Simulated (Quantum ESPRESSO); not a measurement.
# Angle-resolved view of monolayer T-TaS2, part 12 of 13

Aim: the bands that angle-resolved photoemission would see on monolayer T-TaS2, and the vacuum level. The plain 1×1 cell leaves out the charge-density wave that the real sheet forms.

Quantum ESPRESSO 7.5; DFT, PBE, plane waves, ultrasoft GBRV pseudopotentials, scalar-relativistic (the session's first sound run).

So far, work function, upper face (eV): step 7 (planar potential and vacuum level) 5.01; step 10 (with spin–orbit coupling: planar potential) 5.01; step 13 (with PBEsol: planar potential) 5.06.

### 15. Constant-energy maps: self-consistent run

This step: DFT, PBE, plane waves, ultrasoft GBRV pseudopotentials, scalar-relativistic (Quantum ESPRESSO 7.5).

Analysers record intensity over the zone at fixed energy, so the same weights are taken on a square grid of wave vectors.

The input, scf.in:

```
&control
  calculation = 'scf'
  prefix = 'pes'
  outdir = './tmp'
  pseudo_dir = './pp'
  tprnfor = .true.
/
&system
  ibrav = 0
  nat = 3
  ntyp = 2
  ecutwfc = 40.0
  ecutrho = 200.0
  occupations = 'smearing'
  nbnd = 21
  smearing = 'fd'
  degauss = 0.00147
  nspin = 2
  starting_magnetization(2) = -0.046
/
&electrons
  conv_thr = 1.8e-08
  mixing_beta = 0.3
  electron_maxstep = 120
  mixing_mode = 'local-TF'
/
ATOMIC_SPECIES
S 32.0600 s_pbe_v1.4.uspp.F.UPF
Ta 180.9479 ta_pbe_v1.uspp.F.UPF
CELL_PARAMETERS angstrom
 3.350000240 0.000000000 0.000000000
 -1.675000120 2.901183960 0.000000000
 0.000000000 0.000000000 17.930001930
ATOMIC_POSITIONS crystal
S 0.333333330 0.666666670 0.585496010
Ta 0.000000000 0.000000000 0.500000000
S 0.666666670 0.333333330 0.414503990
K_POINTS automatic
12 12 1 0 0 0
```

Command:

```sh
> OMP_NUM_THREADS=1 mpirun -n 4 pw.x -nk 4 -in scf.in > scf.out
```

The log of the run:

```text
[banner, memory and clock lines left out]
Program PWSCF v.7.5 starts

          URL

     Message from routine setup:
     using ibrav=0 with symmetry is DISCOURAGED, use correct ibrav instead

     G-vector sticks info

     bravais-lattice index     =            0
     lattice parameter (alat)  =       6.3306  a.u.
     unit-cell volume          =    1175.9722 (a.u.)^3
     number of atoms/cell      =            3
     number of atomic types    =            2
     number of electrons       =        25.00
     number of Kohn-Sham states=           21
     kinetic-energy cutoff     =      40.0000  Ry
     charge density cutoff     =     200.0000  Ry
     scf convergence threshold =      1.8E-08
     mixing beta               =       0.3000
     number of iterations used =            8  local-TF  mixing
     Exchange-correlation= SLA  PW   PBE  PBE
                           (   1   4   3   4   0   0   0)

     celldm(1)=   6.330583  celldm(2)=   0.000000  celldm(3)=   0.000000
     celldm(4)=   0.000000  celldm(5)=   0.000000  celldm(6)=   0.000000

     crystal axes: (cart. coord. in units of alat)
               a(1) = (   1.000000   0.000000   0.000000 )
               a(2) = (  -0.500000   0.866025   0.000000 )
               a(3) = (   0.000000   0.000000   5.352239 )

     reciprocal axes: (cart. coord. in units 2 pi/alat)
               b(1) = (  1.000000  0.577351 -0.000000 )
               b(2) = (  0.000000  1.154701  0.000000 )
               b(3) = (  0.000000 -0.000000  0.186838 )

     PseudoPot. # 1 for S  read from file:
     ./pp/s_pbe_v1.4.uspp.F.UPF
     Pseudo is Ultrasoft + core correction, Zval =  6.0
     Generated by new atomic code, or converted to UPF format
     Using radial grid of  907 points,  6 beta functions with:
                l(1) =   0
                l(2) =   0
                l(3) =   1
                l(4) =   1
                l(5) =   2
                l(6) =   2
     Q(r) pseudized with  8 coefficients,  rinner =    1.300   1.300   1.300
                                                       1.300   1.300

     PseudoPot. # 2 for Ta read from file:
     ./pp/ta_pbe_v1.uspp.F.UPF
     Pseudo is Ultrasoft + core correction, Zval = 13.0
     Generated by new atomic code, or converted to UPF format
     Using radial grid of  921 points,  7 beta functions with:
                l(1) =   0
                l(2) =   0
                l(3) =   1
                l(4) =   1
                l(5) =   2
                l(6) =   2
                l(7) =   3
     Q(r) pseudized with  6 coefficients,  rinner =    1.300   1.300   1.300
                                                       1.300   1.300   1.300
                                                       1.300

     atomic species   valence    mass     pseudopotential
     S                 6.00    32.06000     S ( 1.00)
     Ta               13.00   180.94790     Ta( 1.00)

     Starting magnetic structure
     atomic species   magnetization
     S               0.000
     Ta             -0.046

     12 Sym. Ops., with inversion, found

   Cartesian axes

     site n.     atom                  positions (alat units)
         1        S      tau(   1) = (  -0.0000000   0.5773500   3.1337146  )
         2        Ta     tau(   2) = (   0.0000000   0.0000000   2.6761195  )
         3        S      tau(   3) = (   0.5000000   0.2886750   2.2185244  )

     number of k points=    19  Fermi-Dirac smearing, width (Ry)=  0.0015
                       cart. coord. in units 2pi/alat
        k(    1) = (   0.0000000   0.0000000   0.0000000), wk =   0.0069444
        k(    2) = (   0.0000000   0.0962251   0.0000000), wk =   0.0416667
        k(    3) = (   0.0000000   0.1924502   0.0000000), wk =   0.0416667
        k(    4) = (   0.0000000   0.2886753   0.0000000), wk =   0.0416667
        k(    5) = (   0.0000000   0.3849004   0.0000000), wk =   0.0416667
        k(    6) = (   0.0000000   0.4811254   0.0000000), wk =   0.0416667
        k(    7) = (   0.0000000  -0.5773505   0.0000000), wk =   0.0208333
        k(    8) = (   0.0833333   0.1443376   0.0000000), wk =   0.0416667
        k(    9) = (   0.0833333   0.2405627   0.0000000), wk =   0.0833333
        k(   10) = (   0.0833333   0.3367878   0.0000000), wk =   0.0833333
        k(   11) = (   0.0833333   0.4330129   0.0000000), wk =   0.0833333
        k(   12) = (   0.0833333   0.5292380   0.0000000), wk =   0.0833333
        k(   13) = (   0.1666667   0.2886753   0.0000000), wk =   0.0416667
        k(   14) = (   0.1666667   0.3849004   0.0000000), wk =   0.0833333
        k(   15) = (   0.1666667   0.4811254   0.0000000), wk =   0.0833333
        k(   16) = (   0.1666667   0.5773505   0.0000000), wk =   0.0416667
        k(   17) = (   0.2500000   0.4330129   0.0000000), wk =   0.0416667
        k(   18) = (   0.2500000   0.5292380   0.0000000), wk =   0.0833333
        k(   19) = (   0.3333333   0.5773505   0.0000000), wk =   0.0138889

     Dense  grid:    56259 G-vectors     FFT dimensions: (  30,  30, 160)

     Smooth grid:    40187 G-vectors     FFT dimensions: (  25,  25, 144)

     Generating pointlists ...
     new r_m :   0.3039 (alat units)  1.9238 (a.u.) for type    1
     new r_m :   0.3039 (alat units)  1.9238 (a.u.) for type    2

     Initial potential from superposition of free atoms

     starting charge      24.9988, renormalised to      25.0000

     negative rho (up, down):  4.320E-02 4.739E-02
     Starting wfcs are   21 randomized atomic wfcs

     per-process dynamical memory:    69.1 Mb

     Self-consistent Calculation

     iteration #  1     ecut=    40.00 Ry     beta= 0.30
     Davidson diagonalization with overlap
     ethr =  1.00E-02,  avg # of iterations =  8.0

     Threshold (ethr) on eigenvalues was too large:
     Diagonalizing with lowered threshold

     Davidson diagonalization with overlap
     ethr =  5.52E-04,  avg # of iterations =  2.4

     negative rho (up, down):  4.374E-02 4.676E-02

     total energy              =    -190.32223858 Ry
     estimated scf accuracy    <       0.14582272 Ry

     total magnetization       =    -0.20 Bohr mag/cell
     absolute magnetization    =     0.22 Bohr mag/cell

     iteration #  2     ecut=    40.00 Ry     beta= 0.30
     Davidson diagonalization with overlap
     ethr =  5.83E-04,  avg # of iterations =  1.0

     negative rho (up, down):  4.561E-02 4.598E-02

     total energy              =    -190.29335891 Ry
     estimated scf accuracy    <       0.07787322 Ry

     total magnetization       =    -0.16 Bohr mag/cell
[...]
Davidson diagonalization with overlap
     ethr =  1.89E-08,  avg # of iterations =  2.3

     negative rho (up, down):  4.732E-02 4.733E-02

     total energy              =    -190.30366855 Ry
     estimated scf accuracy    <       0.00000175 Ry

     total magnetization       =     0.01 Bohr mag/cell
     absolute magnetization    =     0.01 Bohr mag/cell

     iteration # 12     ecut=    40.00 Ry     beta= 0.30
     Davidson diagonalization with overlap
     ethr =  7.00E-09,  avg # of iterations =  4.1

     negative rho (up, down):  4.733E-02 4.733E-02

     total energy              =    -190.30366928 Ry
     estimated scf accuracy    <       0.00000008 Ry

     total magnetization       =     0.01 Bohr mag/cell
     absolute magnetization    =     0.01 Bohr mag/cell

     iteration # 13     ecut=    40.00 Ry     beta= 0.30
     Davidson diagonalization with overlap
     ethr =  3.20E-10,  avg # of iterations =  3.9

     negative rho (up, down):  4.733E-02 4.733E-02

     total energy              =    -190.30366941 Ry
     estimated scf accuracy    <       0.00000004 Ry

     total magnetization       =     0.01 Bohr mag/cell
     absolute magnetization    =     0.01 Bohr mag/cell

     iteration # 14     ecut=    40.00 Ry     beta= 0.30
     Davidson diagonalization with overlap
     ethr =  1.44E-10,  avg # of iterations =  3.1

     negative rho (up, down):  4.733E-02 4.733E-02

     Magnetic moment per site  (integrated on atomic sphere of radius R)
     atom   1 (R=0.304)  charge=  4.3364  magn= -0.0000
     atom   2 (R=0.304)  charge=  9.5616  magn=  0.0013
     atom   3 (R=0.304)  charge=  4.3364  magn= -0.0000

     End of self-consistent calculation

 ------ SPIN UP ------------

          k = 0.0000 0.0000 0.0000 (  5001 PWs)   bands (ev):

   -68.7825 -35.2105 -35.1850 -35.1850 -14.6683 -13.1808  -6.1687  -3.7363
    -3.7363  -2.5654  -0.6334  -0.6334   0.2385   0.2385   0.4865   4.1265
     4.1265   4.3588   4.7194   5.1900   5.6146

          k = 0.0000 0.0962 0.0000 (  5029 PWs)   bands (ev):

   -68.7816 -35.2070 -35.2048 -35.1895 -14.5640 -13.1676  -6.0436  -4.0781
    -3.6840  -2.2832  -1.4409  -1.0426   0.2648   0.6750   0.8096   3.7776
     4.0934   4.5403   4.8881   5.4076   6.1206

          k = 0.0000 0.1925 0.0000 (  5051 PWs)   bands (ev):

   -68.7793 -35.2584 -35.2020 -35.1968 -14.2684 -13.1298  -5.6967  -4.5961
    -3.5712  -2.7692  -1.9704  -1.5731  -0.0025   1.2825   1.2969   3.4224
     4.0893   4.9723   5.3323   5.9300   7.0071

          k = 0.0000 0.2887 0.0000 (  5053 PWs)   bands (ev):

   -68.7761 -35.3302 -35.2189 -35.1829 -13.8401 -13.0655  -5.3494  -4.8508
    -4.0253  -3.5202  -2.0455  -1.8825  -0.4198   1.7506   1.7624   3.6581
     4.2299   5.5917   5.9597   6.5697   6.9774

          k = 0.0000 0.3849 0.0000 (  5023 PWs)   bands (ev):

   -68.7729 -35.4010 -35.2356 -35.1687 -13.4225 -12.9271  -5.6985  -4.9265
    -4.3127  -3.6050  -2.4661  -1.9339  -0.7596   2.1524   2.2580   4.4146
     4.4539   5.9096   6.3488   6.4304   7.0627

          k = 0.0000 0.4811 0.0000 (  5041 PWs)   bands (ev):

   -68.7706 -35.4523 -35.2479 -35.1586 -13.2320 -12.6455  -6.3885  -4.9143
    -4.1026  -3.7272  -2.7678  -1.8814  -0.9462   2.4899   2.8414   4.6287
     4.9831   5.4795   5.6685   7.3503   7.7734

          k = 0.0000-0.5774 0.0000 (  5046 PWs)   bands (ev):

   -68.7698 -35.4710 -35.2523 -35.1549 -13.1948 -12.4887  -6.6847  -4.7480
    -4.2554  -3.7789  -2.7413  -1.8530  -1.0131   2.6416   3.2106   4.6912
     4.7860   4.9842   6.3203   7.1821   8.3524

          k = 0.0833 0.1443 0.0000 (  5059 PWs)   bands (ev):

   -68.7800 -35.2406 -35.2010 -35.1982 -14.3637 -13.1424  -5.8040  -4.4642
    -3.6259  -2.2601  -2.0694  -1.6109   0.3513   0.7917   1.3233   3.5779
     3.9354   4.8401   5.1945   5.7746   6.8231

          k = 0.0833 0.2406 0.0000 (  5048 PWs)   bands (ev):

[...]
3.9401   5.3491   5.7469   6.3334   7.4197

          k = 0.0833 0.3368 0.0000 (  5029 PWs)   bands (ev):

[...]
4.4460   6.0472   6.3945   6.7746   7.0488

          k = 0.0833 0.4330 0.0000 (  5010 PWs)   bands (ev):

[...]
5.1263   5.8447   6.2959   6.9933   7.5873

          k = 0.0833 0.5292 0.0000 (  5023 PWs)   bands (ev):

[...]
5.0082   5.5255   6.2551   7.7525   8.0402

          k = 0.1667 0.2887 0.0000 (  5037 PWs)   bands (ev):

[...]
4.3979   5.9325   6.3859   6.9057   7.2538

          k = 0.1667 0.3849 0.0000 (  5024 PWs)   bands (ev):

[...]
5.1102   6.5530   6.8003   7.1107   7.5098

          k = 0.1667 0.4811 0.0000 (  5006 PWs)   bands (ev):

[...]
5.3742   6.2984   6.6936   7.5986   8.0761

          k = 0.1667 0.5774 0.0000 (  4996 PWs)   bands (ev):

[...]
5.1110   6.3064   6.6243   8.2789   8.5661

          k = 0.2500 0.4330 0.0000 (  5004 PWs)   bands (ev):

[...]
------ SPIN DOWN ----------

[...]
k = 0.0000-0.5774 0.0000 (  5046 PWs)   bands (ev):

[...]
k = 0.0833 0.5292 0.0000 (  5023 PWs)   bands (ev):

[...]
5.0091   5.5264   6.2560   7.7531   8.0405

          k = 0.1667 0.2887 0.0000 (  5037 PWs)   bands (ev):

[...]
4.3986   5.9327   6.3863   6.9060   7.2550

          k = 0.1667 0.3849 0.0000 (  5024 PWs)   bands (ev):

[...]
5.1110   6.5535   6.8011   7.1113   7.5102

          k = 0.1667 0.4811 0.0000 (  5006 PWs)   bands (ev):

[...]
5.3750   6.2992   6.6947   7.5989   8.0766

          k = 0.1667 0.5774 0.0000 (  4996 PWs)   bands (ev):

   -68.7680 -35.4452 -35.2961 -35.1496 -13.0122 -12.5436  -6.2871  -4.9664
    -4.1024  -3.7796  -3.4121  -2.8185   0.1906   2.3578   2.6731   3.9761
     5.1119   6.3073   6.6253   8.2793   8.5666

          k = 0.2500 0.4330 0.0000 (  5004 PWs)   bands (ev):

   -68.7687 -35.4155 -35.3061 -35.1530 -12.8880 -12.8468  -5.6817  -5.1400
    -4.1004  -3.8187  -3.7596  -2.7402   0.9418   1.1762   2.9245   3.5824
     5.4920   6.6459   7.3054   7.3093   7.9726

          k = 0.2500 0.5292 0.0000 (  4993 PWs)   bands (ev):

   -68.7675 -35.4178 -35.3357 -35.1479 -12.8441 -12.6397  -5.8184  -5.1229
    -4.4972  -3.7581  -3.6004  -3.0487   0.9138   1.7570   2.4736   3.9113
     5.1558   6.5493   7.3938   8.0884   8.9662

          k = 0.3333 0.5774 0.0000 (  4986 PWs)   bands (ev):

   -68.7671 -35.3827 -35.3827 -35.1460 -12.6981 -12.6981  -5.3557  -5.1793
    -5.1793  -3.5272  -3.5272  -3.3606   1.5413   1.7519   1.7519   4.5210
     4.5210   6.4744   8.4912   8.4934   8.4934

     the Fermi energy is     0.1443 ev

!    total energy              =    -190.30366959 Ry
     estimated scf accuracy    <       0.00000001 Ry
     smearing contrib. (-TS)   =      -0.00019694 Ry
     internal energy E=F+TS    =    -190.30347266 Ry

     The total energy is F=E-TS. E is the sum of the following terms:
     one-electron contribution =    -785.04101246 Ry
     hartree contribution      =     392.54558869 Ry
     xc contribution           =     -59.16780365 Ry
     ewald contribution        =     261.35975477 Ry

     total magnetization       =     0.00 Bohr mag/cell
     absolute magnetization    =     0.00 Bohr mag/cell

     convergence has been achieved in  14 iterations

     negative rho (up, down):  4.733E-02 4.733E-02

     Forces acting on atoms (cartesian axes, Ry/au):

     atom    1 type  1   force =    -0.00000000   -0.00000000    0.00687238
     atom    2 type  2   force =     0.00000000   -0.00000000    0.00000000
     atom    3 type  1   force =    -0.00000000   -0.00000000   -0.00687238

     Total force =     0.009719     Total SCF correction =     0.000021

     XML data file, charge density, pseudopotentials, collected wavefunctions

                                        0.00s GPU  (     798 calls)
```

Elapsed: 65 s, on 4 MPI ranks of Intel Xeon Platinum 8259CL at 2.50GHz (Skylake/Cascade Lake), shared host.

This step gave:

```yaml
free_energy: -2589.2133 eV
fermi_energy: 0.1443 eV
site_moments: 0, 0.0013, 0 μB
```

(Continued in part 13 of 13.)

[Logs are printed without paths, hosts, clocks, repeated set-up lines and the standing remarks that a program may print on its own settings, such as how far it seeks lower states.]

[Hosts, paths, dates, database ids (printed as entryN), source tags and the programs' standing remarks are cut or masked in the printed files.]

[Maps of the electrostatic potential energy from the unnamed code leave out the sawtooth potential of an applied field or a dipole correction, so their vacuum need not be flat; work functions include it.]
